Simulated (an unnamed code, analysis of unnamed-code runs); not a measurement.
# Hyperfine coupling of the V_K centre in CaF2 (PBE0 with 0.1 exact exchange)

Subject: V_K centre in CaF2. Wanted: its hyperfine coupling, in one set-up (PBE0 with 0.1 exact exchange, 24-site cell, PBE lattice, 420 eV, k: the zone centre alone, relaxed with the hybrid). The model is a cell of 24 host atoms. The isotropic coupling follows from the spin density at the nucleus, the nuclear g-factor and the total spin. Exact exchange opens the gap, stiffens bonds and lessens the self-interaction error, at many times the cost.

What was measured. 19F of the F2- molecule, contact part, printed as 267 G: 748.3 MHz, by EPR (spin resonance) (quoted in “Geometry and charge distribution of H centres in the fluorite structure”, 1981, S Parker, K S Song, C R A Catlow and A M Stoneham, quoting earlier work (1974)).

Program: the unnamed code. Level of theory: plane-wave PAW DFT, PBE0 form with 0.1 exact exchange; relaxation of all atoms of a defect supercell. Results are calculated unless marked as measured.

In doubt: the hybrid run may have settled on a false gap or state (step 2), so the values of those runs are not to be relied on.

**1. The starting structure**

The cell holds 24 atoms: 8 Ca and 16 F. Its edges and angles: a = 7.793 Å, b = 7.793 Å, c = 7.793 Å, α = 60.0°, β = 60.0°, γ = 60.0°. It derives from CaF2 (space group Fm-3m). Nearest the centre at fractional (0.250, 0.250, 0.500): F3 at 0.99 Å, F5 at 0.99 Å, Ca16 at 1.95 Å, Ca10 at 1.95 Å, F8 at 3.08 Å, F14 at 3.08 Å, F12 at 3.08 Å, F15 at 3.08 Å. The cell carries charge +1.

The host's primitive cell comes from a first run (plane-wave PAW DFT, PBE; relaxation of the host's cell and atoms): vectors of 3.896, 3.896 and 3.896 Å. That is 13.94 Å³ an atom, 2.7 % over the diffraction cell's volume. The supercell is built on it.

**2. Relaxation, charge +1**

Every later number rests on the structure around the defect, so the atoms are relaxed at the host's lattice first.

The input, relax/input.yaml:

```yaml
relax:
  f_tol: 0.02
  max_steps: 80
  escape_saddle: false
crystal:
  lattice:
    - [0.0, 5.51043522, 5.51043522]
    - [5.51043522, 0.0, 5.51043522]
    - [5.51043522, 5.51043522, 0.0]
  atoms:
    - { symbol: Ca, position: [0.0, 0.0, 0.0] }
    - { symbol: F, position: [0.125, 0.125, 0.125] }
    - { symbol: F, position: [0.339567227, 0.339567227, 0.410432773] }
    - { symbol: Ca, position: [0.0, 0.0, 0.5] }
    - { symbol: F, position: [0.160432773, 0.160432773, 0.589567227] }
    - { symbol: F, position: [0.375, 0.375, 0.875] }
    - { symbol: Ca, position: [0.0, 0.5, 0.0] }
    - { symbol: F, position: [0.125, 0.625, 0.125] }
    - { symbol: F, position: [0.375, 0.875, 0.375] }
    - { symbol: Ca, position: [0.0, 0.5, 0.5] }
    - { symbol: F, position: [0.125, 0.625, 0.625] }
    - { symbol: F, position: [0.375, 0.875, 0.875] }
    - { symbol: Ca, position: [0.5, 0.0, 0.0] }
    - { symbol: F, position: [0.625, 0.125, 0.125] }
    - { symbol: F, position: [0.875, 0.375, 0.375] }
    - { symbol: Ca, position: [0.5, 0.0, 0.5] }
    - { symbol: F, position: [0.625, 0.125, 0.625] }
    - { symbol: F, position: [0.875, 0.375, 0.875] }
    - { symbol: Ca, position: [0.5, 0.5, 0.0] }
    - { symbol: F, position: [0.625, 0.625, 0.125] }
    - { symbol: F, position: [0.875, 0.875, 0.375] }
    - { symbol: Ca, position: [0.5, 0.5, 0.5] }
    - { symbol: F, position: [0.625, 0.625, 0.625] }
    - { symbol: F, position: [0.875, 0.875, 0.875] }
total_charge: 1
basis:
  ecutwfc: 420
  xc_grid: 2
hamiltonian:
  xc: { preset: pbe0, exx: 0.1 }
kpoints:
  mp_grid: { grid: [1, 1, 1] }
magnetization:
  spin_polarized: true
  initial_magnetization: 1
  spin_locking: { lock_magnetization: hard }
scf:
  occupations: { method: fermi_dirac, width: 0.01 }
  max_iter: 120
output:
  forces: true
checkpoint:
  write: "../relax.run"
  compress: false
  write_wavefunctions: true
  write_every: 100000
```

Command:

```sh
$ dft run input.yaml --threads 2 --pin off --max-ram 3768MiB --backend cpu --events-out ev --progress --plain --runs-dir out
```

Numbers of over 12 decimals in the logs are rounded to 6 here.

The program printed:

```text
[... repeated set-up lines and file paths are left out, and long positions are rounded to six places ...]
Engine: dft, aarch64-unknown-linux-gnu
Pseudopotentials: kind: paw
Pseudopotential: Ca, paw, valence charge 10, recommended cutoff 420 eV (normal), Ca.paw
Pseudopotential: F, paw, valence charge 7, recommended cutoff 420 eV (normal), F.paw
Functional definition: unnamed
  parameter a_1 = 0.1
  exchange = (1 - a_1)*pbe_x + a_1*exact_x
  correlation = pbe_c
Crystal: 24 atoms, lattice volume = 334.648 Å³
Basis set: ecut = 420 eV, 6567 PW (Γ), exchange–correlation on 108×108×108 points (8 copies of the dense FFT grid, shifted against one another)
Bands: 120, of which v1, the nominal top of the filled ones, is band 96 counted from 1 (95 counted from 0)
Symmetry: 8 space group operations
Space group: Immm (ITA 71), of the structure as read, at distance tolerance 6.9e-5 Å
Magnetic group: BNS 71.533 (UNI 631), of the structure as read, at distance tolerance 6.9e-5 Å
k-points: 1
Non-local potential: Ca, projectors of the file, l = 0: 3, l = 1: 2, l = 2: 2
Non-local potential: F, projectors of the file, l = 0: 2, l = 1: 2, l = 2: 1
PAW form: soft (Blöchl's): semilocal exchange-correlation on the pseudo side does not see the compensation charge
PAW frozen core: Ca, regenerated for the run's functional, and the local potential with it (the file was generated under x = pbe(κ = 0.804, μ = 0.219515), c = pbe(β = 0.066725))
PAW frozen core: F, regenerated for the run's functional, and the local potential with it (the file was generated under x = pbe(κ = 0.804, μ = 0.219515), c = pbe(β = 0.066725))
PAW one-centre angular grid: Ca, 110 points (default); XC on 64 Gauss nodes
PAW one-centre angular grid: F, 110 points (default); XC on 64 Gauss nodes
Initial density: superposition of atomic densities (chi_scale 0.1, normalization cell, long waves kept (reshape's long-wave potential 0.05 eV rms))
Starting moments: Σ|m| = 1 μB on 24 of 24 sites
Initial wavefunctions: pseudopotential atomic-orbital guess
Functional: x = pbe(κ = 0.804, μ = 0.219515), c = pbe(β = 0.066725), warm-up for x = 0.9 pbe(κ = 0.804, μ = 0.219515) + 0.1 exact, c = pbe(β = 0.066725)
iter 1 solved again at ethr=3.98e-2 eV; its pass at ethr=1.00e-1 eV (dr2=7.60e1 eV) is discarded
SCF iter   1: F=—  HF=-27544.789302 eV  |F-HF|=—  |Δ(HF+E_count)|=         —  Δρ=8.06e-2 (↑7.04e-2 ↓8.06e-2)  dr2=7.67e1  dr2_m=7.42e-1  M=1.000 μB ∫|m|=1.072 μB  β_m=0.30  ethr=3.98e-2  ⟨swp⟩=4.0  Hψ=1369  notcnv=0
preconditioner: auto → none  [insulator: Δε(μ)=0.763 eV  Ē_g=15.692 eV  σ=0.010 eV  W_gap=1.00  n_scr=64 (ndim 8)  ℏωp=26.9 eV  f_vac=0.000  D(μ)=0.00/eV (n_scr^D=0)]
SCF iter   2: F=—  HF=-27522.963990 eV  |F-HF|=—  |Δ(HF+E_count)|=    2.18e1  Δρ=3.16e-2 (↑2.37e-2 ↓3.16e-2)  dr2=1.07e1  dr2_m=1.73e-1  M=1.000 μB ∫|m|=1.055 μB  β_m=0.31  ethr=3.98e-2  ⟨swp⟩=7.5  Hψ=664  notcnv=0
SCF iter   3: F=—  HF=-27521.555873 eV  |F-HF|=—  |Δ(HF+E_count)|=    1.41e0  Δρ=3.54e-2 (↑1.25e-2 ↓3.54e-2)  dr2=6.86e0  dr2_m=7.09e-1  M=1.000 μB ∫|m|=1.108 μB  β_m=0.30  ethr=5.60e-3  ⟨swp⟩=9.5  Hψ=663  notcnv=0
SCF iter   4: F=—  HF=-27520.319507 eV  |F-HF|=—  |Δ(HF+E_count)|=    1.24e0  Δρ=1.86e-2 (↑8.63e-3 ↓1.86e-2)  dr2=2.36e0  dr2_m=1.38e-1  M=1.000 μB ∫|m|=1.084 μB  β_m=0.31  ethr=3.59e-3  ⟨swp⟩=7.0  Hψ=561  notcnv=0  defer=2
SCF iter   5: F=—  HF=-27520.289554 eV  |F-HF|=—  |Δ(HF+E_count)|=   3.00e-2  Δρ=1.82e-2 (↑4.73e-3 ↓1.82e-2)  dr2=1.05e0  dr2_m=2.78e-1  M=1.000 μB ∫|m|=1.090 μB  β_m=0.30  ethr=1.24e-3  ⟨swp⟩=6.0  Hψ=547  notcnv=0
SCF iter   6: F=—  HF=-27520.283420 eV  |F-HF|=—  |Δ(HF+E_count)|=   6.13e-3  Δρ=1.51e-2 (↑2.73e-3 ↓1.51e-2)  dr2=7.11e-1  dr2_m=1.95e-1  M=1.000 μB ∫|m|=1.087 μB  β_m=0.49  ethr=5.51e-4  ⟨swp⟩=7.0  Hψ=501  notcnv=0
SCF iter   7: F=—  HF=-27520.327947 eV  |F-HF|=—  |Δ(HF+E_count)|=   4.45e-2  Δρ=1.52e-2 (↑1.46e-3 ↓1.52e-2)  dr2=8.85e-1  dr2_m=1.68e-1  M=1.000 μB ∫|m|=1.105 μB  β_m=0.37  ethr=3.72e-4  ⟨swp⟩=6.5  Hψ=529  notcnv=0
SCF iter   8: F=—  HF=-27520.305750 eV  |F-HF|=—  |Δ(HF+E_count)|=   2.22e-2  Δρ=8.85e-3 (↑1.11e-3 ↓8.85e-3)  dr2=2.97e-1  dr2_m=5.70e-2  M=1.000 μB ∫|m|=1.097 μB  β_m=0.37  ethr=3.72e-4  ⟨swp⟩=2.0  Hψ=480  notcnv=0
SCF iter   9: F=—  HF=-27520.299242 eV  |F-HF|=—  |Δ(HF+E_count)|=   6.51e-3  Δρ=5.70e-3 (↑5.50e-4 ↓5.70e-3)  dr2=1.21e-1  dr2_m=2.40e-2  M=1.000 μB ∫|m|=1.097 μB  β_m=0.37  ethr=1.56e-4  ⟨swp⟩=2.5  Hψ=481  notcnv=0
iter 10 solved again at ethr=1.68e-6 eV; its pass at ethr=6.36e-5 eV (dr2=3.21e-3 eV) is discarded
SCF iter  10: F=—  HF=-27520.295661 eV  |F-HF|=—  |Δ(HF+E_count)|=   3.58e-3  Δρ=1.14e-3 (↑2.12e-4 ↓1.14e-3)  dr2=3.57e-3  dr2_m=9.78e-4  M=1.000 μB ∫|m|=1.096 μB  β_m=0.37  ethr=1.68e-6  ⟨swp⟩=8.0  Hψ=1144  notcnv=0
SCF iter  11: F=—  HF=-27520.295393 eV  |F-HF|=—  |Δ(HF+E_count)|=   2.69e-4  Δρ=4.21e-4 (↑1.25e-4 ↓4.21e-4)  dr2=4.82e-4  dr2_m=1.41e-4  M=1.000 μB ∫|m|=1.097 μB  β_m=0.48  ethr=1.68e-6  ⟨swp⟩=3.0  Hψ=472  notcnv=0
SCF iter  12: F=—  HF=-27520.295443 eV  |F-HF|=—  |Δ(HF+E_count)|=   5.08e-5  Δρ=6.38e-4 (↑7.76e-5 ↓6.38e-4)  dr2=1.22e-3  dr2_m=3.26e-4  M=1.000 μB ∫|m|=1.098 μB  β_m=0.39  ethr=2.53e-7  ⟨swp⟩=4.0  Hψ=526  notcnv=0  recentre
SCF iter  13: F=—  HF=-27520.295391 eV  |F-HF|=—  |Δ(HF+E_count)|=   5.22e-5  Δρ=4.68e-5 (↑4.68e-5 ↓4.51e-5)  dr2=1.18e-5  dr2_m=3.10e-6  M=1.000 μB ∫|m|=1.098 μB  β_m=0.48  ethr=2.53e-7  ⟨swp⟩=4.5  Hψ=459  notcnv=0
SCF iter  14: F=—  HF=-27520.295396 eV  |F-HF|=—  |Δ(HF+E_count)|=   5.08e-6  Δρ=9.94e-5 (↑1.12e-5 ↓9.94e-5)  dr2=3.71e-5  dr2_m=7.43e-6  M=1.000 μB ∫|m|=1.098 μB  β_m=0.48  ethr=6.17e-9  ⟨swp⟩=4.5  Hψ=618  notcnv=0
SCF iter  15: F=—  HF=-27520.295395 eV  |F-HF|=—  |Δ(HF+E_count)|=   1.00e-6  Δρ=5.39e-5 (↑7.64e-6 ↓5.39e-5)  dr2=9.31e-6  dr2_m=2.18e-6  M=1.000 μB ∫|m|=1.098 μB  β_m=0.45  ethr=6.17e-9  ⟨swp⟩=2.5  Hψ=434  notcnv=0
SCF iter  16: F=—  HF=-27520.295395 eV  |F-HF|=—  |Δ(HF+E_count)|=   1.04e-7  Δρ=1.45e-5 (↑6.60e-6 ↓1.45e-5)  dr2=1.26e-6  dr2_m=9.64e-8  M=1.000 μB ∫|m|=1.098 μB  β_m=0.37  ethr=4.88e-9  ⟨swp⟩=2.5  Hψ=434  notcnv=0
SCF iter  17: F=—  HF=-27520.295395 eV  |F-HF|=—  |Δ(HF+E_count)|=   5.89e-8  Δρ=8.07e-6 (↑2.73e-6 ↓8.07e-6)  dr2=1.78e-7  dr2_m=6.69e-8  M=1.000 μB ∫|m|=1.098 μB  β_m=0.46  ethr=6.59e-10  ⟨swp⟩=3.0  Hψ=447  notcnv=0
SCF iter  18: F=-27520.295395 eV  HF=-27520.295395 eV  |F-HF|=7.63e-8  |Δ(HF+E_count)|=   1.32e-8  Δρ=5.81e-6 (↑1.47e-6 ↓5.81e-6)  dr2=9.61e-8  dr2_m=3.10e-8  M=1.000 μB ∫|m|=1.098 μB  ethr=9.34e-11  ⟨swp⟩=3.0  Hψ=443  notcnv=0
SCF 1 converged in 18 iterations: F = -27520.295395 eV  dr2 = 9.61e-8
[...]
relax step   6: F+E_penalty+E_count = -27523.84052094 eV  Δ(F+E_penalty+E_count) = -6.589e-2 eV  max|allowed force component| = 7.618e-2 eV/Å  Δτ_max = 0.0695 Å  (17 SCF iters, dr2 threshold 1.75e-5 eV, accepted)
relax step   7: F+E_penalty+E_count = -27523.84542194 eV  Δ(F+E_penalty+E_count) = -4.901e-3 eV  max|allowed force component| = 2.427e-3 eV/Å  Δτ_max = 0.0192 Å  (15 SCF iters, dr2 threshold 7.30e-7 eV, accepted)
iter 1 solved again at ethr=1.00e-12 eV; its pass at ethr=1.00e-1 eV (dr2=1.00e-9 eV) is discarded
SCF iter   1: F=—  HF=-27523.845422 eV  |F-HF|=—  |Δ(HF+E_count)|=         —  Δρ=9.65e-7 (↑5.51e-7 ↓9.65e-7)  dr2=1.34e-9  dr2_m=1.51e-9  M=1.000 μB ∫|m|=1.154 μB  β_m=0.30  ethr=3.49e-12 (applied; sched 1.00e-12)  ⟨swp⟩=11.0  Hψ=1145  notcnv=0
SCF iter   2: F=-27523.845422 eV  HF=-27523.845422 eV  |F-HF|=2.55e-11  |Δ(HF+E_count)|=  5.82e-11  Δρ=6.40e-7 (↑5.01e-7 ↓6.40e-7)  dr2=2.73e-10  dr2_m=8.78e-10  M=1.000 μB ∫|m|=1.154 μB  ethr=1.68e-12 (applied; sched 1.00e-12)  ⟨swp⟩=2.5  Hψ=434  notcnv=0
SCF 19 converged in 2 iterations: F = -27523.845422 eV  dr2 = 2.73e-10
  Residual-converged pass: ⟨swp⟩=2.0  Hψ=279  notcnv=0  max |occ|·‖R‖ = 6.2e-6 eV (tolerance 6.7e-6 eV)  dr2=2.52e-10  dr2_m=8.91e-10  dr2_onsite=1.75e-10  max |Δocc| = 9.8e-24
hybrid outer 1: dexx = +1.742e-10 eV, tail = 2.65e-9 eV
SCF iter   1: F=—  HF=-27523.845422 eV  |F-HF|=—  |Δ(HF+E_count)|=         —  Δρ=6.30e-7 (↑5.31e-7 ↓6.30e-7)  dr2=2.45e-10  dr2_m=9.00e-10  M=1.000 μB ∫|m|=1.154 μB  β_m=0.30  ethr=6.94e-12  ⟨swp⟩=8.5  Hψ=665  notcnv=0
SCF iter   2: F=-27523.845422 eV  HF=-27523.845422 eV  |F-HF|=6.55e-11  |Δ(HF+E_count)|=  5.09e-11  Δρ=4.12e-7 (↑4.12e-7 ↓3.86e-7)  dr2=8.51e-11  dr2_m=4.32e-10  M=1.000 μB ∫|m|=1.154 μB  ethr=1.66e-12 (applied; sched 1.00e-12)  ⟨swp⟩=2.0  Hψ=431  notcnv=0
SCF 20 converged in 2 iterations: F = -27523.845422 eV  dr2 = 8.51e-11
  Residual-converged pass: ⟨swp⟩=2.0  Hψ=397  notcnv=0  max |occ|·‖R‖ = 5.8e-7 eV (tolerance 6.3e-7 eV)  dr2=8.30e-11  dr2_m=4.34e-10  dr2_onsite=8.50e-11  max |Δocc| = 6.1e-25
hybrid outer 2: dexx = +8.812e-12 eV, tail = 1.21e-9 eV, Δε = 1.44e-6 eV (about 6.23e-6 eV left of the loop's levels), ΔF = 1.35e-5 eV/Å (tail 1.78e-3)
the filled states extend beyond the cell (their overlap across the Brillouin zone is 0.000, against 0 in a metal and nearly 1 for localised states). With one k-point a hybrid's gap, moments and forces can then be wrong. [...]
this state was not tested for a lower state beside it, because the functional holds exact exchange (a hybrid, or Hartree-Fock), whose exchange loop this test does not read (fock_operator); [...]
relax step   8: F+E_penalty+E_count = -27523.84542194 eV  Δ(F+E_penalty+E_count) = -7.349e-10 eV  max|allowed force component| = 2.729e-3 eV/Å  Δτ_max = 0.0000 Å  (4 SCF iters, accepted)
hybrid SCF converged: 2 outer / 4 inner (+0 warm-up), last move |dexx| = 8.81e-12 eV, tail = 1.21e-9 eV
Magnetization: 1.0000 μB (96.0000 up, 95.0000 down)
Absolute magnetization: 1.1550 μB (∫|ρ↑−ρ↓|, with the PAW one-centre terms)
Spin contamination: 0.0014 ħ² per cell (⟨S²⟩ above its minimum at these occupations)
Per-site moments (μB) at R_I (Å): [(-0.00217458, 0.984021), (0.065357, 0.984021), (0.066976, 0.984321), [... 21 left out ...]
Free energy (F): -27523.845422 eV
Harris-Foulkes:  -27523.845422 eV  (|F-HF|=6.55e-11)
Internal energy: -27523.845422 eV  (E = F + TS)
E sigma→0 (E₀):  -27523.845422 eV
Fermi energy:    2.444501 (↑ 6.358613, ↓ 2.444487) eV
--- Per-component energies (eV) ---
  E_band       = -1759.686995
  E_kinetic    = 5538.817035
  E_local      = -14468.095131  (includes V_loc(G=0)·N_el)
  E_nonlocal   = 1669.810242
  E_hartree    = 5146.488775
  E_xc         = -2162.399228
  E_vxc        = -2736.811161  (∫ρ·V_xc dr)
  E_exx        = -293.291013  (= α·E_x^exact, valence–valence)
  E_paw        = -10002.287890  (= ΣΔE_a)
  E_vpaw       = -1469.836033  (= ΣTr[D̂ρ^β])
  E_aug_tail   = 0.032534  (compensation charges beyond the density's cutoff)
  E_ewald      = -12952.265515
  E_core_change = -0.655230  (= ΣΔE_core)
  E_smearing   = -0.000000  (= −TS)
  E_closure    = -0.000000  (closes the sum)
  E_deformation_potential = 14.677890  (in the stress; not in F)
  Σ components = -27523.845422   (vs F -27523.845422, Δ=3.64e-12)
--- Forces (eV/Å), atoms counted from 1 ---
  atom   1  Ca    -0.00145111    -0.00145111    -0.00151676
  atom   2  F     -0.00000000     0.00000000    -0.00115080
  atom   3  F      0.00000000    -0.00000000     0.00272876
  atom   4  Ca     0.00145111     0.00145111    -0.00151676
  atom   5  F      0.00000000    -0.00000000    -0.00272876
  atom   6  F     -0.00000000     0.00000000     0.00115080
  atom   7  Ca     0.00103873    -0.00103873     0.00000000
  atom   8  F      0.00056096     0.00068596     0.00019871
  atom   9  F      0.00068596     0.00056096    -0.00019871
  atom  10  Ca    -0.00037622     0.00037622     0.00000000
  atom  11  F     -0.00068596    -0.00056096     0.00019871
  atom  12  F     -0.00056096    -0.00068596    -0.00019871
  atom  13  Ca    -0.00103873     0.00103873    -0.00000000
  atom  14  F      0.00068596     0.00056096     0.00019871
  atom  15  F      0.00056096     0.00068596    -0.00019871
  atom  16  Ca     0.00037622    -0.00037622     0.00000000
  atom  17  F     -0.00056096    -0.00068596     0.00019871
  atom  18  F     -0.00068596    -0.00056096    -0.00019871
  atom  19  Ca     0.00145111     0.00145111     0.00151676
  atom  20  F      0.00000000     0.00000000     0.00146555
  atom  21  F     -0.00000000     0.00000000    -0.00111448
  atom  22  Ca    -0.00145111    -0.00145111     0.00151676
  atom  23  F     -0.00000000     0.00000000     0.00111448
  atom  24  F      0.00000000     0.00000000    -0.00146555
  max |Σ_I F_I| component: 6.51e-19 eV/Å
--- Band table (eV) ---
  k-point 0 ↑: bands = ["-34.6455", "-34.6161", "-34.6161", "-34.6159", [... 101 left out ...] "12.9726", "12.9758", "12.9759", "12.9760"]
  k-point 0 ↓: bands = ["-34.6484", "-34.6192", "-34.6192", "-34.6189", [... 101 left out ...] "12.9721", "12.9822", "12.9822", "12.9824"]
  guard bands above this table: 11 of the run's 120 bands. The solve was not asked for them (output.publish_guard_bands: true or output.eigenvalues: true publishes all)
--- Relaxed structure (8 steps of the walk, 8 accepted, 0 SCFs on fresh bases) ---
  F+E_penalty+E_count = -27523.84542194 eV   max|allowed force component| = 2.729e-3 eV/Å
  atoms:
    - { symbol: Ca, position: [5.615790497670962e-5, 5.615790497670946e-5, 3.559351535786939e-5] }
    - { symbol: F, position: [0.125056, 0.125056, 0.124944] }
    - { symbol: F, position: [0.374914, 0.374914, 0.375086] }
    - { symbol: Ca, position: [5.615790497670954e-5, 5.615790497670954e-5, 0.499852] }
    - { symbol: F, position: [0.125086, 0.125086, 0.624914] }
    - { symbol: F, position: [0.374944, 0.374944, 0.875056] }
    - { symbol: Ca, position: [2.6727588190611495e-5, 0.499973, 0.0] }
    - { symbol: F, position: [0.124976, 0.625021, 0.124981] }
    - { symbol: F, position: [0.375024, 0.874979, 0.374978] }
    - { symbol: Ca, position: [-0.000109, 0.500109, 0.5] }
    - { symbol: F, position: [0.124976, 0.625021, 0.625022] }
    - { symbol: F, position: [0.375024, 0.874979, 0.875019] }
    - { symbol: Ca, position: [0.499973, 2.6727588190611495e-5, 0.0] }
    - { symbol: F, position: [0.625021, 0.124976, 0.124981] }
    - { symbol: F, position: [0.874979, 0.375024, 0.374978] }
    - { symbol: Ca, position: [0.500109, -0.000109, 0.5] }
    - { symbol: F, position: [0.625021, 0.124976, 0.625022] }
    - { symbol: F, position: [0.874979, 0.375024, 0.875019] }
    - { symbol: Ca, position: [0.499944, 0.499944, -3.559351535786792e-5] }
    - { symbol: F, position: [0.624927, 0.624927, 0.125073] }
    - { symbol: F, position: [0.875055, 0.875055, 0.374945] }
    - { symbol: Ca, position: [0.499944, 0.499944, 0.500148] }
    - { symbol: F, position: [0.624945, 0.624945, 0.625055] }
    - { symbol: F, position: [0.875073, 0.875073, 0.874927] }
```

It took 4.5 min on 2 threads of Arm Neoverse V2, shared host; peak memory 0.85 GiB.

(Continued in part 2 of 2.)

[Logs are printed without paths, hosts, clocks, repeated set-up lines and the standing remarks that a program may print on its own settings, such as how far it seeks lower states.]

[Hosts, paths, dates, database ids (printed as entryN), source tags and the programs' standing remarks are cut or masked in the printed files.]

[For some hosts the program warned that the k-mesh of the response run may be too coarse for force constants and the static dielectric constant; such warnings are not shown here.]
